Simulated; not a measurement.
# TlBr (Pm-3m): spin-orbit coupling beyond the local functionals

Wanted: gaps of TlBr (Pm-3m) with and without spin-orbit coupling, with cost.

Calculated with an electronic-structure code; density functionals with and without spin-orbit coupling, plane waves, PAW.

## (1) Set-up

Symmetry: Pm-3m, No. 221, cubic system. Conventional cell: a = 3.980 Å, b = 3.980 Å, c = 3.980 Å, α = 90.00°, β = 90.00°, γ = 90.00°. Tl has 8 Br at 3.45 Å nearest. Nearest to Br lie 8 Tl at 3.45 Å. Farther neighbours and most contacts between anions are not listed.

The cell and positions come from the Crystallography Open Database and are kept as given unless a step says otherwise. Spin-orbit coupling is left out unless a step names it.

## (2) HSE06, 4×4×4 mesh

This step: DFT, HSE06, plane waves, PAW; PAW set soft_1.

Input file input.yaml:

```yaml
crystal:
  lattice:
    - [3.98, 0.0, 0.0]
    - [0.0, 3.98, 0.0]
    - [0.0, 0.0, 3.98]
  atoms:
    - { symbol: Tl, position: [0.0, 0.0, 0.0] }
    - { symbol: Br, position: [0.5, 0.5, 0.5] }
kpoints:
  mp_grid: { grid: [4, 4, 4] }
  band_path:
    path: [[0.0, 0.0, 0.0], [0.0, 0.5, 0.0], [0.5, 0.5, 0.0], [0.5, 0.5, 0.5]]
    npoints: 1
hamiltonian:
  xc: hse06
  pseudopotentials: { kind: paw, paw: { folder: soft_1 } }
scf:
  occupations: { method: fixed }
  n_extra_bands: 4
output:
  eigenvalues: true
```

Launch:

```bash
dft run input.yaml --threads 24 --pin off --max-ram 82944MiB --backend cuda --events-out ev --progress --plain --runs-dir out --devices 1 --max-vram 78GiB
```

Numbers of over 12 decimals in the logs are rounded to 6 here.

The program printed:

```text
scf.n_extra_bands = 4 over 10 filled bands (N_el = 20.0): the run solves 14 bands
GPUs: using 1 of 1 available (devices: 1).
Engine: dft, aarch64-unknown-linux-gnu
Pseudopotentials: kind: paw
Pseudopotential: Tl, paw, valence charge 13, recommended cutoff 420 eV (normal), soft_1/Tl.paw
Pseudopotential: Br, paw, valence charge 7, recommended cutoff 420 eV (normal), soft_1/Br.paw
Functional definition: HSE06
  parameter a = 0.25
  parameter omega = 0.11/bohr
  exchange = pbe_x - a*pbe_x_sr(omega) + a*exact_x_sr(omega)
  correlation = pbe_c
davidson cushion auto → on  (no smearing: the cushion is to keep the highest requested band from converging to the state above it; pin scf.eigensolver.cushion to override)
device memory: the entry about to start is reckoned to put 0.5 GiB on a device that reports 178.3 GiB free (of which the cap on the GPU budget leaves the run 78.0 GiB)
GPU FFT provider: cuFFT
GPU libraries: cuBLAS 13.8.1, cuFFT 12.4.0, cuSOLVER 12.3.2
GPU matrix products: emulated (plane waves: as basis.precision tells), large ones in fixed point in workspaces of 1.00 GiB
Crystal: 2 atoms, lattice volume = 63.045 Å³
Basis set: ecut = 420 eV, 1237 PW (Γ)
Bands: 14, of which v1, the nominal top of the filled ones, is band 10 counted from 1 (9 counted from 0)
Symmetry: 48 space group operations
Space group: Pm-3m (ITA 221), of the structure as read, at distance tolerance 4.0e-5 Å
k-points: 10 of 64
Non-local potential: Tl, projectors of the file, l = 0: 2, l = 1: 2, l = 2: 2, l = 3: 1
Non-local potential: Br, projectors of the file, l = 0: 2, l = 1: 2, l = 2: 2
PAW form: soft (Blöchl's): semilocal exchange-correlation on the pseudo side does not see the compensation charge
PAW frozen core: Tl, regenerated for the run's functional, and the local potential with it (the file was generated under x = pbe(κ = 0.804, μ = 0.219515), c = pbe(β = 0.066725))
PAW frozen core: Br, regenerated for the run's functional, and the local potential with it (the file was generated under x = pbe(κ = 0.804, μ = 0.219515), c = pbe(β = 0.066725))
PAW one-centre angular grid: Tl, 590 points (default); XC on 64 Gauss nodes
PAW one-centre angular grid: Br, 110 points (default); XC on 64 Gauss nodes
Initial density: superposition of atomic densities (chi_scale 0.1, normalization cell, long waves kept (reshape's long-wave potential 0.00 eV rms))
Initial wavefunctions: pseudopotential atomic-orbital guess
GPU buffer pool allocated for 19683 grid points (all kernels)
GPU transforms: local potential and band sums: pruned to the plane-wave sphere, on 27×27×27
[...]
GPU buffer pool allocated for 19683 grid points (all kernels)
GPU transforms: local potential and band sums: pruned to the plane-wave sphere, on 27×27×27
Exchange kernel: α = 0.2500, screened, ω = 0.2079 Å⁻¹, Wigner–Seitz truncation, v(0) = 1034.3514 eV·Å³, q-mesh 4×4×4, nearest image of the exchange supercell L = 15.92 Å, pair-density grid 18×18×18, without the augmentation charges, whose exchange is taken in its separable form by FFT convolution over the k-point mesh (sized by the pseudopotential files, 27×27×27 at the most), smooth part of the exact exchange by density-matrix convolution in up to 1.76 GiB of GPU memory as planned if the GPU has room (build and FFT work areas not counted)
Frozen-core exchange: fock
SCF iter   1: F=—  HF=-14236.432924 eV  |F-HF|=—  |Δ(HF+E_count)|=         —  Δρ=4.12e-5  dr2=9.73e-7  ethr=3.70e-7  ⟨swp⟩=3.0  Hψ=331  notcnv=0
preconditioner: auto → none  [insulator: Δε(μ)=2.548 eV  Ē_g=14.856 eV  n_scr=18 (ndim 8)  ℏωp=20.9 eV  f_vac=0.000]
iter 2 solved again at ethr=1.66e-10 eV; its pass at ethr=4.19e-9 eV (dr2=3.32e-8 eV) is discarded
SCF iter   2: F=-14236.432923 eV  HF=-14236.432923 eV  |F-HF|=1.39e-8  |Δ(HF+E_count)|=   1.96e-7  Δρ=1.08e-5  dr2=6.86e-8  ethr=1.66e-10  ⟨swp⟩=2.0  Hψ=805  notcnv=0
SCF 3 converged in 2 iterations: F = -14236.432923 eV  dr2 = 6.86e-8
hybrid outer 2: dexx = +2.712e-7 eV, tail = 1.63e-7 eV, Δε = 2.78e-3 eV (about 3.30e-4 eV left of the loop's levels)
device memory: the entry about to start is reckoned to put 0.3 GiB on a device that reports 174.5 GiB free (of which the cap on the GPU budget leaves the run 78.0 GiB)
NSCF: frozen V_eff on 4 k-points
hybrid SCF converged: 2 outer / 7 inner (+4 warm-up), last move |dexx| = 2.71e-7 eV, tail = 1.63e-7 eV
Stability not checked: this state was not tested for a lower state beside it, because the functional holds exact exchange (a hybrid, or Hartree-Fock), whose exchange loop this test does not read (fock_operator; see scf.lower_state_search)
Free energy (F): -14236.432924 eV
Frozen-core exchange: fock
Harris-Foulkes:  -14236.432924 eV  (|F-HF|=1.39e-8)
Internal energy: -14236.432924 eV  (E = F + TS)
E sigma→0 (E₀):  -14236.432924 eV
Fermi energy:    4.763876 eV
--- Per-component energies (eV) ---
  E_band       = -67.729244
  E_kinetic    = 396.596132
  E_local      = -1135.554010  (includes V_loc(G=0)·N_el)
  E_nonlocal   = 366.997913
  E_hartree    = 405.471436
  E_xc         = -305.372512
  E_vxc        = -186.319277  (∫ρ·V_xc dr)
  E_exx        = -41.047725  (= α·E_x^exact, valence–valence)
  E_paw        = -12540.714001  (= ΣΔE_a)
  E_vpaw       = -238.294452  (= ΣTr[D̂ρ^β])
  E_aug_tail   = -0.000046  (compensation charges beyond the density's cutoff)
  E_ewald      = -1382.950630
  E_core_change = 0.140521  (= ΣΔE_core)
  E_smearing   = -0.000000  (= −TS)
  E_closure    = -0.000000  (closes the sum)
  Σ components = -14236.432924   (vs F -14236.432924, Δ=0.00e0)
--- Band table (eV; the first three rows and the last of 10) ---
  k-point 0: bands = [... 6 lower, -0.0682, 3.1570, 3.1570, 3.1570, 12.5849, 12.5849, 13.0529, 13.0529]
  k-point 1: bands = [... 6 lower, -0.6915, 3.4061, 3.4061, 3.7193, 9.6460, 12.2288, 12.2288, 12.9830]
  k-point 2: bands = [... 6 lower, -1.2517, 3.6823, 3.6823, 4.7639, 7.3118, 11.4420, 11.4420, 13.6436]
  k-point 9: bands = [... 6 lower, 2.0201, 2.4585, 2.4585, 2.4585, 7.5793, 7.5793, 7.5793, 18.7414]
```

Elapsed: 3.2 s, on 1 × NVIDIA GB200 (shared by 2 runs) with 24 threads of Arm Neoverse V2, shared host; peak memory 1.1 GiB.

The column dr2 measures how far the density is from self-consistency, as an energy; F and HF (Harris–Foulkes) agree once it is small.

Numbers from this step:

- gap: 2.548 eV
- valence top at: X
- conduction bottom at: X
- least direct gap: 2.548 eV
- exact-exchange fraction: 0.25

The gap is direct, at (0.000, 0.500, 0.000).

## (3) HSE06+SOC, 4×4×4 mesh

Spin-orbit coupling can split or shift the edges; a non-collinear run measures by how much.

This step: DFT, HSE06 with spin-orbit coupling, plane waves, PAW; PAW set soft_1.

input.yaml, the sections that differ from step 2:

```yaml
hamiltonian:
  xc: hse06
  pseudopotentials: { kind: paw_fr, paw: { folder: soft_1 } }
scf:
  occupations: { method: fixed }
  n_extra_bands: 8
magnetization:
  noncollinear: true
  spin_orbit: true
# crystal, kpoints, output: as in step 2
```

The program printed:

```text
[...]
GPUs: using 1 of 1 available (devices: 1).
[...]
non-collinear run that drives no moment, with spin-orbit: no starting moment large enough to seed its density (crystal.atoms[].spin), no starting occupations that ask for one, no magnetisation constraint and no magnetic field, so the semilocal B_xc is pinned to zero
[...]
Crystal: 2 atoms, lattice volume = 63.045 Å³
Basis set: ecut = 420 eV, 1237 PW (Γ)
Bands: 28, of which v1, the nominal top of the filled ones, is band 20 counted from 1 (19 counted from 0)
Symmetry: 48 space group operations + 48 with time reversal
[...]
k-points: 10 of 64
Projection manifold: j_resolved (fully-relativistic pseudo-atomic orbitals)
[...]
SCF iter   1: F=—  HF=-14267.704446 eV  |F-HF|=—  |Δ(HF+E_count)|=         —  Δρ=3.28e-2  dr2=1.29e0  dr2_m=0.00e0 (ungated)  ethr=1.00e-1  |M|=0.00e0 ∫|m|=0.00e0 μB  |m|>n=0.0e0 m-floor=0.0e0 τ_xc=0.0e0  β_m=0.30  ⟨swp⟩=6.0  Hψ=974  notcnv=0
[...]
SCF iter   5: F=-14267.247089 eV  HF=-14267.247084 eV  |F-HF|=4.92e-6  |Δ(HF+E_count)|=   2.45e-4  Δρ=1.20e-4  dr2=5.77e-6  dr2_m=0.00e0 (ungated)  ethr=3.08e-6  |M|=0.00e0 ∫|m|=0.00e0 μB  |m|>n=0.0e0 m-floor=0.0e0 τ_xc=0.0e0  ⟨swp⟩=3.4  Hψ=782  notcnv=0  defer=2
SCF 1 stopped early in 5 iterations: F = -14267.247089 eV  dr2 = 5.77e-6
[...]
Projection manifold: j_resolved (fully-relativistic pseudo-atomic orbitals)
[...]
Frozen-core exchange: fock
SCF iter   1: F=—  HF=-14244.806146 eV  |F-HF|=—  |Δ(HF+E_count)|=         —  Δρ=5.47e-3  dr2=2.15e-2  dr2_m=0.00e0 (ungated)  ethr=2.88e-7  |M|=0.00e0 ∫|m|=0.00e0 μB  |m|>n=0.0e0 m-floor=0.0e0 τ_xc=0.0e0  β_m=0.30  ⟨swp⟩=7.2  Hψ=1628  notcnv=0
[...]
SCF iter   2: F=—  HF=-14244.798955 eV  |F-HF|=—  |Δ(HF+E_count)|=   7.19e-3  Δρ=2.99e-3  dr2=3.95e-3  dr2_m=0.00e0 (ungated)  ethr=2.88e-7  |M|=0.00e0 ∫|m|=0.00e0 μB  |m|>n=0.0e0 m-floor=0.0e0 τ_xc=0.0e0  β_m=0.57  ⟨swp⟩=4.4  Hψ=1178  notcnv=0
[...]
SCF iter   4: F=-14244.802020 eV  HF=-14244.802020 eV  |F-HF|=5.50e-8  |Δ(HF+E_count)|=   2.33e-5  Δρ=4.83e-5  dr2=1.58e-6  dr2_m=0.00e0 (ungated)  ethr=2.88e-7  |M|=0.00e0 ∫|m|=0.00e0 μB  |m|>n=0.0e0 m-floor=0.0e0 τ_xc=0.0e0  ⟨swp⟩=3.0  Hψ=720  notcnv=0
SCF 2 stopped early in 4 iterations: F = -14244.802020 eV  dr2 = 1.58e-6
[...]
hybrid outer 1: dexx = +5.042e-3 eV, tail = 1.33e-5 eV
[...]
Projection manifold: j_resolved (fully-relativistic pseudo-atomic orbitals)
[...]
Frozen-core exchange: fock
SCF iter   1: F=—  HF=-14244.801990 eV  |F-HF|=—  |Δ(HF+E_count)|=         —  Δρ=5.32e-5  dr2=1.71e-6  dr2_m=0.00e0 (ungated)  ethr=3.32e-7  |M|=0.00e0 ∫|m|=0.00e0 μB  |m|>n=0.0e0 m-floor=0.0e0 τ_xc=0.0e0  β_m=0.30  ⟨swp⟩=3.0  Hψ=646  notcnv=0
[...]
SCF iter   3: F=-14244.801990 eV  HF=-14244.801990 eV  |F-HF|=1.43e-9  |Δ(HF+E_count)|=   5.45e-8  Δρ=7.12e-6  dr2=1.75e-8  dr2_m=0.00e0 (ungated)  ethr=6.56e-10  |M|=0.00e0 ∫|m|=0.00e0 μB  |m|>n=0.0e0 m-floor=0.0e0 τ_xc=0.0e0  ⟨swp⟩=2.8  Hψ=654  notcnv=0
SCF 3 converged in 3 iterations: F = -14244.801990 eV  dr2 = 1.75e-8
[...]
NSCF: frozen V_eff on 4 k-points
[...]
Magnetization: |M| = 0.0000 μB,  M = (+0.0000, +0.0000, +0.0000) μB
Absolute magnetization: 0.0000 μB (∫|m|)
  site 0: m = (+0.0000, +0.0000, +0.0000) μB, |m| = 0.0000 μB  (R = 1.42 Å)
  site 1: m = (+0.0000, +0.0000, +0.0000) μB, |m| = 0.0000 μB  (R = 1.42 Å)
Free energy (F): -14244.801990 eV
Frozen-core exchange: fock
[...]
Internal energy: -14244.801990 eV  (E = F + TS)
E sigma→0 (E₀):  -14244.801990 eV
Fermi energy:    4.795445 eV
[...]
--- Band table (eV; the first three rows and the last of 10) ---
  k-point 0: bands = [... 16 lower, 3.3284, 3.3284, 3.3284, 3.3284, 11.4863, 11.4863, 12.5923, 12.5923, ... 4 higher]
  k-point 1: bands = [... 16 lower, 3.5795, 3.5795, 3.7992, 3.7992, 9.3455, 9.3455, 11.6652, 11.6652, ... 4 higher]
  k-point 2: bands = [... 16 lower, 3.8570, 3.8570, 4.7954, 4.7954, 7.1338, 7.1338, 10.8482, 10.8482, ... 4 higher]
  k-point 9: bands = [... 16 lower, 2.5825, 2.5825, 2.5825, 2.5825, 6.7072, 6.7072, 7.8992, 7.8992, ... 4 higher]
```

Wall time 7.2 s (1 × NVIDIA GB200 (shared by 2 runs) with 24 threads); peak memory 1.5 GiB; 19 s of CPU time.

Numbers from this step:

```
gap                     : 1.912 eV
valence top at          : X
conduction bottom at    : R
least direct gap        : 2.338 eV
exact-exchange fraction : 0.25
```

The gap stands −0.64 eV against HSE06, and the conduction bottom moves to (0.500, 0.500, 0.500).

## (4) Together

Times are wall times on 1 × NVIDIA GB200 (shared by 2 runs) with 24 threads of Arm Neoverse V2, shared host, good to a factor of about two.

```
level  gap (eV)  with coupling (eV)  change (eV)   time  with coupling
HSE06      2.55                1.91        −0.64  3.2 s          7.2 s
```

## (5) Outcome

```
HSE06     : 2.55 eV
HSE06+SOC : 1.91 eV
```

What this shows: Spin-orbit coupling changes the gap by −0.64 eV and the least direct gap by −0.21 eV.

[Paths, hosts, dates, memory and timing lines, banners, echoed tables and standing remarks are left out of the program output.]

[Logs are printed without paths, hosts, clocks, repeated set-up lines and the standing remarks that a program may print on its own settings, such as how far it seeks lower states.]

[Runs of the session that timed out or met a known fault of the program may be left out.]

[Cells called generated may have been cut or substituted from an entry of the Crystallography Open Database or the Materials Project.]

[Hosts, paths, dates, database ids (printed as entryN), source tags and the programs' standing remarks are cut or masked in the printed files.]
